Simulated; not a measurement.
# Charge state 0 of O_i (8-fold void) in SiO2 (P3_221), part 3 of 4

One charge state (0) of a self-interstitial in SiO2 (P3_221), run in a cell of 72 host atoms with 1 O put in.

Plane-wave PAW DFT, PBEsol, HSE06 and PBE0; relaxation and single points of a defect supercell.

So far. Step 2 (Relaxation, PBEsol): After 80 cycles the residual stands at 0.079, against 1.6 at cycle 41 and a least value of 0.027. The cap of 80 cycles in the input ended the loop. Step 3 (Relaxation): Among the atoms that came to bonding distance: Si1–O73 1.66 Å (from 2.79); O4–O73 1.45 Å (from 2.28).

## 4. Geometry, HSE06

Level of this step: plane-wave PAW DFT, HSE06; relaxation of all atoms of a supercell; PAW set soft_1.

A change of functional changes the forces, most of all where a carrier localises, so the structure is relaxed again under HSE06.

The sampling is now the zone centre alone.

q0.hrelax/input.yaml

```yaml
crystal:
  checkpoint: "../q0.relax_smeared.run"
  host: checkpoint
basis:
  ecutwfc: 420
  xc_grid: 2
hamiltonian:
  xc: hse06
  pseudopotentials: { kind: paw, paw: { folder: soft_1 } }
kpoints:
  mp_grid: { grid: [1, 1, 1] }
scf:
  occupations: { method: fermi_dirac, width: 0.01 }
  max_iter: 80
output:
  forces: true
  charged_corrections:
    epsilon: [2.49, 2.49, 2.52]
    static_epsilon: [4.63, 4.63, 4.85]
    defect_position: [1.0, 0.17373, 0.416667]
relax:
  f_tol: 0.03
  max_steps: 40
  escape_saddle: false
checkpoint:
  read: "../q0.relax_smeared.run"
  write: "../q0.hrelax.run"
  compress: false
  write_wavefunctions: true
  write_every: 100000
```

On the command line:

```console
dft run input.yaml --threads 8 --pin off --max-ram 18841MiB --backend cpu --events-out ev --progress --plain --runs-dir out
```

Numbers of over 12 decimals in the logs are rounded to 6 here.

Output:

```text
[...]
Warning: checkpoint.read: hamiltonian.xc differs: saved pbesol, current hse06; the SCF iterates under this deck's functional from the saved state
crystal.checkpoint: the structure is that of <dir>, a `relax` run, at its step 21: its result, under pbesol at a charge of 0 e; 73 atoms read, 0 with a starting moment; this deck's functional is hse06; crystal.structure_sha256 for this input is
exact exchange: scf.exx.singularity resolves to wigner_seitz, which cuts the screened interaction at the faces of the exchange supercell's Wigner-Seitz cell, so that each pair interacts once, at the shortest of its separations (the periodic images that this [...]
[...]
Crystal: 73 atoms, lattice volume = 923.038 Å³
Basis set: ecut = 420 eV, 18049 PW (Γ), exchange–correlation on 144×144×150 points (8 copies of the dense FFT grid, shifted against one another)
Bands: 268, of which v1, the nominal top of the filled ones, is band 195 counted from 1 (194 counted from 0)
Symmetry: 1 space group operations
[...]
k-points: 1
[...]
iter 1 solved again at ethr=2.52e-4 eV; its pass at ethr=1.00e-1 eV (dr2=9.82e-1 eV) is discarded
[...]
SCF iter   3: F=—  HF=-43140.454732 eV  |F-HF|=—  |Δ(HF+E_count)|=   3.73e-2  Δρ=5.09e-4  dr2=1.05e-3  ethr=3.09e-7  ⟨swp⟩=7.0  Hψ=1450  notcnv=0  defer=6
eigensolver tolerance schedule: the retry pair's looser diagonalisation over-reported the residual by 0.15 of it (diagonalisation noise at 0.15 of the residual, at the tolerance the schedule requests for it); [...]
SCF iter   4: F=—  HF=-43140.454943 eV  |F-HF|=—  |Δ(HF+E_count)|=   2.11e-4  Δρ=2.56e-4  dr2=5.70e-4  ethr=2.69e-7  ⟨swp⟩=5.0  Hψ=684  notcnv=0  defer=5
[...]
SCF iter   9: F=-43140.454101 eV  HF=-43140.454101 eV  |F-HF|=2.10e-9  |Δ(HF+E_count)|=   4.01e-8  Δρ=2.37e-6  dr2=2.79e-8  ethr=8.35e-11  ⟨swp⟩=5.0  Hψ=622  notcnv=0  defer=2
SCF 1 converged in 9 iterations: F = -43140.454101 eV  dr2 = 2.79e-8
[...]
Exchange kernel: α = 0.2500, screened, ω = 0.2079 Å⁻¹, Wigner–Seitz truncation, v(0) = 894.8054 eV·Å³, q-mesh 1×1×1, nearest image of the exchange supercell L = 9.90 Å, pair-density grid 45×45×54, without the augmentation charges, whose exchange is taken in [...]
Frozen-core exchange: fock
[...]
SCF iter   6: F=-43148.190807 eV  HF=-43148.190817 eV  |F-HF|=1.00e-5  |Δ(HF+E_count)|=   7.91e-5  Δρ=3.93e-5  dr2=1.79e-5  ethr=3.57e-8  ⟨swp⟩=4.0  Hψ=652  notcnv=0
SCF 2 stopped early in 6 iterations: F = -43148.190807 eV  dr2 = 1.79e-5
  Residual-converged pass: ⟨swp⟩=4.0  Hψ=804  notcnv=0  max |occ|·‖R‖ = 3.9e-6 eV (tolerance 6.7e-6 eV)  dr2=1.85e-5  dr2_onsite=5.94e-7  max |Δocc| = 0.0e0
hybrid outer 1: dexx = +1.389e-1 eV, tail = 1.71e-4 eV
SCF iter   1: F=—  HF=-43148.189688 eV  |F-HF|=—  |Δ(HF+E_count)|=         —  Δρ=4.04e-5  dr2=9.66e-6  ethr=2.19e-7  ⟨swp⟩=14.0  Hψ=859  notcnv=0
[...]
SCF iter   5: F=-43148.189688 eV  HF=-43148.189688 eV  |F-HF|=2.36e-9  |Δ(HF+E_count)|=   1.94e-8  Δρ=7.75e-7  dr2=5.04e-9  ethr=2.20e-11  ⟨swp⟩=4.0  Hψ=483  notcnv=0
SCF 3 converged in 5 iterations: F = -43148.189688 eV  dr2 = 5.04e-9
[...]
hybrid outer 2: dexx = +2.747e-6 eV, tail = 3.85e-8 eV, Δε = 8.92e-4 eV (about 1.37e-5 eV left of the loop's levels), ΔF = 9.03e-3 eV/Å (tail 6.29e-4)
relax step   1: F+E_penalty+E_count = -43148.18968873 eV  Δ(F+E_penalty+E_count) = +0.000e0 eV  max|allowed force component| = 5.600e-1 eV/Å  Δτ_max = 0.0000 Å  (20 SCF iters, accepted)
[...]
relax step   2: F+E_penalty+E_count = -43148.26554644 eV  Δ(F+E_penalty+E_count) = -7.586e-2 eV  max|allowed force component| = 3.224e-1 eV/Å  Δτ_max = 0.0187 Å  (8 SCF iters, dr2 threshold 1.96e-5 eV, accepted)
relax step   3: F+E_penalty+E_count = -43148.35801407 eV  Δ(F+E_penalty+E_count) = -9.247e-2 eV  max|allowed force component| = 3.841e-1 eV/Å  Δτ_max = 0.0328 Å  (10 SCF iters, dr2 threshold 6.50e-6 eV, accepted)
relax step   4: F+E_penalty+E_count = -43148.26113264 eV  Δ(F+E_penalty+E_count) = +9.688e-2 eV  max|allowed force component| = 1.342e0 eV/Å  Δτ_max = 0.2000 Å  (12 SCF iters, dr2 threshold 4.89e-5 eV, rejected (line search))
relax step   5: F+E_penalty+E_count = -43148.39254204 eV  Δ(F+E_penalty+E_count) = -3.453e-2 eV  max|allowed force component| = 1.516e-1 eV/Å  Δτ_max = 0.0456 Å  (12 SCF iters, accepted)
relax step   6: F+E_penalty+E_count = -43148.39413943 eV  Δ(F+E_penalty+E_count) = -1.597e-3 eV  max|allowed force component| = 3.721e-2 eV/Å  Δτ_max = 0.0225 Å  (9 SCF iters, dr2 threshold 3.58e-6 eV, accepted)
[...]
relax step   7: F+E_penalty+E_count = -43148.39438135 eV  Δ(F+E_penalty+E_count) = -2.419e-4 eV  max|allowed force component| = 9.494e-3 eV/Å  Δτ_max = 0.0099 Å  (10 SCF iters, accepted)
hybrid SCF converged: 2 outer / 10 inner (+0 warm-up), last move |dexx| = 7.65e-7 eV, tail = 9.98e-8 eV
Stability not checked: this state was not tested for a lower state beside it, because the functional holds exact exchange (a hybrid, or Hartree-Fock), whose exchange loop this test does not read (fock_operator; see scf.lower_state_search)
Free energy (F): -43148.394381 eV
[...]
Internal energy: -43148.394381 eV  (E = F + TS)
E sigma→0 (E₀):  -43148.394381 eV
Fermi energy:    5.423417 eV
[...]
--- Forces (eV/Å), atoms counted from 1 ---
  atom   1  Si    -0.00238373    -0.00260785    -0.00769888
  atom   2  Si     0.00187296    -0.00133923    -0.00200524
  [... 1 atom left out ...]
  atom   4  O     -0.00220791     0.00032845    -0.00512498
  [... 2 atoms left out ...]
  atom   7  O      0.00062897    -0.00122775    -0.00169294
  [... 3 atoms left out ...]
  atom  11  Si    -0.00092195    -0.00125759     0.00195006
  [... 3 atoms left out ...]
  atom  15  O     -0.00079400     0.00031674    -0.00036495
  [... 23 atoms left out ...]
  atom  39  Si     0.00092545     0.00047443    -0.00073794
  [... 3 atoms left out ...]
  atom  43  O     -0.00071712     0.00134067     0.00126271
  [... 1 atom left out ...]
  atom  45  O     -0.00007034    -0.00234016    -0.00017077
  [... 7 atoms left out ...]
  atom  53  O     -0.00142641     0.00113085    -0.00138354
  [... 5 atoms left out ...]
  atom  59  O      0.00101882     0.00145236    -0.00117164
  [... 13 atoms left out ...]
  atom  73  O     -0.00022304    -0.00286329     0.00135743
  max |Σ_I F_I| component: 4.96e-4 eV/Å
--- Band table (eV) ---
[...]
guard bands above this table: 25 of the run's 268 bands. The solve was not asked for them (output.publish_guard_bands: true or output.eigenvalues: true publishes all)
--- Relaxed structure (7 steps of the walk, 6 accepted, 0 SCFs on fresh bases) ---
  F+E_penalty+E_count = -43148.39438135 eV   max|allowed force component| = 9.494e-3 eV/Å
  atoms:
    - { symbol: Si, position: [-0.023110, 0.195277, 0.162053] }
    - { symbol: Si, position: [0.257138, 0.257189, -0.002428] }
    [... 1 atom left out ...]
    - { symbol: O, position: [0.069492, 0.435370, 0.301542] }
    [... 2 atoms left out ...]
    - { symbol: O, position: [0.214438, 0.147094, 0.391126] }
    [... 3 atoms left out ...]
    - { symbol: Si, position: [0.264809, 0.272084, 0.501495] }
    [... 3 atoms left out ...]
    - { symbol: O, position: [0.129742, 0.207760, 0.604532] }
    [... 23 atoms left out ...]
    - { symbol: Si, position: [0.726390, -0.017835, 0.328811] }
    [... 3 atoms left out ...]
    - { symbol: O, position: [0.706376, 0.121749, 0.385953] }
    [... 1 atom left out ...]
    - { symbol: O, position: [0.839743, 0.028154, 0.208870] }
    [... 7 atoms left out ...]
    - { symbol: O, position: [0.914359, 0.281361, 0.561367] }
    [... 5 atoms left out ...]
    - { symbol: O, position: [0.789689, 0.916878, 0.436902] }
    [... 13 atoms left out ...]
    - { symbol: O, position: [0.029834, 0.276050, 0.299075] }
```

It took 3.4 min on 8 threads of Arm Neoverse V2, shared host; peak memory 2.3 GiB.

The steps of the relaxation:

```
step  energy less that of the first step (eV)  largest force component (eV/Å)
   1                                   0.0000                          0.5600
   2                                  -0.0759                          0.3224
   3                                  -0.1683                          0.3841
   4                                  -0.0714                          1.3423
   5                                  -0.2029                          0.1516
   6                                  -0.2045                          0.0372
   7                                  -0.2047                          0.0095
```

Relaxation step 4 was tried and not accepted.

The atoms that moved most (Å):

```
atom      dx      dy      dz  length
 O35  -0.049  -0.002   0.048   0.069
 O33  -0.042   0.000  -0.049   0.064
 O69  -0.048   0.005  -0.035   0.060
 O16   0.015  -0.036   0.044   0.059
 O18   0.010   0.043   0.039   0.058
 O25   0.050  -0.008   0.027   0.057
 O71  -0.044  -0.011   0.035   0.057
 O31   0.032   0.025  -0.039   0.057
```

The largest force component ends at 0.0095 eV/Å, within the tolerance of 0.03 eV/Å. The energy fell by 0.20 eV.

Neighbours of O73 at the end:

```
atom  distance (Å)
  O4         1.422
 Si1         1.649
Si21         2.411
 O45         2.430
  O6         2.662
 O44         2.719
  O5         2.792
  O7         2.881
 O43         2.930
```

## 5. Levels and charges at this geometry

This run also reports how far each state near the gap is spread.

q0.hyb/input.yaml

```yaml
crystal:
  checkpoint: "../q0.hrelax.run"
  host: checkpoint
basis:
  ecutwfc: 420
  xc_grid: 2
hamiltonian:
  xc: hse06
  pseudopotentials: { kind: paw, paw: { folder: soft_1 } }
kpoints:
  mp_grid: { grid: [1, 1, 1] }
scf:
  occupations: { method: fermi_dirac, width: 0.01 }
  max_iter: 80
output:
  forces: true
  charged_corrections:
    epsilon: [2.49, 2.49, 2.52]
    static_epsilon: [4.63, 4.63, 4.85]
    defect_position: [1.0, 0.17373, 0.416667]
  eigenvalues: true
  eigenstates: { localisation: true }
  populations: true
checkpoint:
  read: "../q0.hrelax.run"
  write: "../q0.hyb.run"
  compress: false
  write_wavefunctions: false
  write_every: 100000
```

Output:

```text
[...]
Crystal: 73 atoms, lattice volume = 923.038 Å³
Basis set: ecut = 420 eV, 18049 PW (Γ), exchange–correlation on 144×144×150 points (8 copies of the dense FFT grid, shifted against one another)
Bands: 268, of which v1, the nominal top of the filled ones, is band 195 counted from 1 (194 counted from 0)
Symmetry: 1 space group operations
[...]
k-points: 1
[...]
Stability of the state it starts from, as read at its close in the unpolarized treatment: not read, because the functional holds exact exchange (a hybrid, or Hartree-Fock), whose exchange loop this test does not read (fock_operator)
[...]
Frozen-core exchange: fock
[...]
SCF iter   2: F=-43148.394381 eV  HF=-43148.394381 eV  |F-HF|=7.45e-9  |Δ(HF+E_count)|=   1.04e-8  Δρ=2.21e-6  dr2=1.55e-8  ethr=1.31e-11  ⟨swp⟩=4.0  Hψ=529  notcnv=0
SCF 1 converged in 2 iterations: F = -43148.394381 eV  dr2 = 1.55e-8
[...]
[... 3 atoms left out ...]
  atom  43  O     -0.00074706     0.00125370     0.00130066
  [... 1 atom left out ...]
  atom  45  O     -0.00007124    -0.00230634    -0.00016643
  [... 7 atoms left out ...]
  atom  53  O     -0.00139875     0.00106783    -0.00144407
  [... 5 atoms left out ...]
  atom  59  O      0.00111967     0.00144556    -0.00125550
  [... 13 atoms left out ...]
  atom  73  O     -0.00059511    -0.00301795     0.00161879
  max |Σ_I F_I| component: 2.50e-4 eV/Å
--- Band table (eV) ---
[...]
--- Löwdin populations: 73 sites ---
  site symbol       q [e]
     0     Si      2.2051
     1     Si      2.1981
  [... 1 atom left out ...]
     3      O      6.3883
[...]
6      O      6.7847
[...]
10     Si      2.1987
[...]
14      O      6.7879
[...]
38     Si      2.2087
  [... 3 atoms left out ...]
    42      O      6.7835
  [... 1 atom left out ...]
    44      O      6.7816
  [... 7 atoms left out ...]
    52      O      6.7853
  [... 5 atoms left out ...]
    58      O      6.7870
  [... 13 atoms left out ...]
    72      O      6.4156
  spilling = 0.013745 (of n_electrons = 390.000000)
[key lines of the parts left out:]
Free energy (F): -43148.394381 eV
Fermi energy:    5.423418 eV
```

Elapsed: 30 s, on 8 threads; peak memory 2.3 GiB.

From eigenstates.tsv, first k-point; energies on the run's zero. The participation number counts the atoms that a state is spread over, of 73; bands count from 0.

```
spin  band  energy (eV)  occupation  participation  largest share on  share
both   189        0.946        2.00           26.8               O72   0.09
both   190        1.003        2.00           24.3               O63   0.09
both   191        1.028        2.00           31.0               O34   0.06
both   192        1.073        2.00           29.4               O15   0.07
both   193        1.393        2.00            4.4                O4   0.33
both   194        1.973        2.00            3.0                O4   0.42
both   195        8.874        0.00           68.1               O49   0.02
both   196        9.746        0.00            3.6                O4   0.38
both   197       10.814        0.00           56.0               O44   0.04
both   198       10.893        0.00           59.2               O40   0.03
both   199       11.155        0.00           49.9               O32   0.04
```

Under HSE06 at the zone centre alone, the highest filled state is spread over 3 of 73 atoms, and the lowest empty one, 6.90 eV above it, is spread over 68 of 73 atoms.

Valence electrons by atom (Löwdin), nearest atoms first, with the excess over far atoms of the same element, which can also hold differences between inequivalent host sites (the log counts sites from 0):

```
atom  distance from the centre (Å)  electrons  excess
 O73                          1.57      6.416  -0.372
  O7                          2.28      6.785  -0.003
 O53                          2.29      6.785  -0.003
 O15                          2.35      6.788   0.000
 O59                          2.36      6.787  -0.001
Si11                          2.47      2.199  -0.003
Si39                          2.59      2.209   0.007
  O4                          2.64      6.388  -0.400
```

(Part 3 of 4 ends here.)

[Logs are printed without paths, hosts, clocks, repeated set-up lines and the standing remarks that a program may print on its own settings, such as how far it seeks lower states.]

[Hosts, paths, dates, database ids (printed as entryN), source tags and the programs' standing remarks are cut or masked in the printed files.]

[A defect's name tells the site on which it was built; relaxed atoms can leave that site.]

[For some hosts the program warned that the k-mesh of the response run may be too coarse for force constants and the static dielectric constant; such warnings are not shown here.]
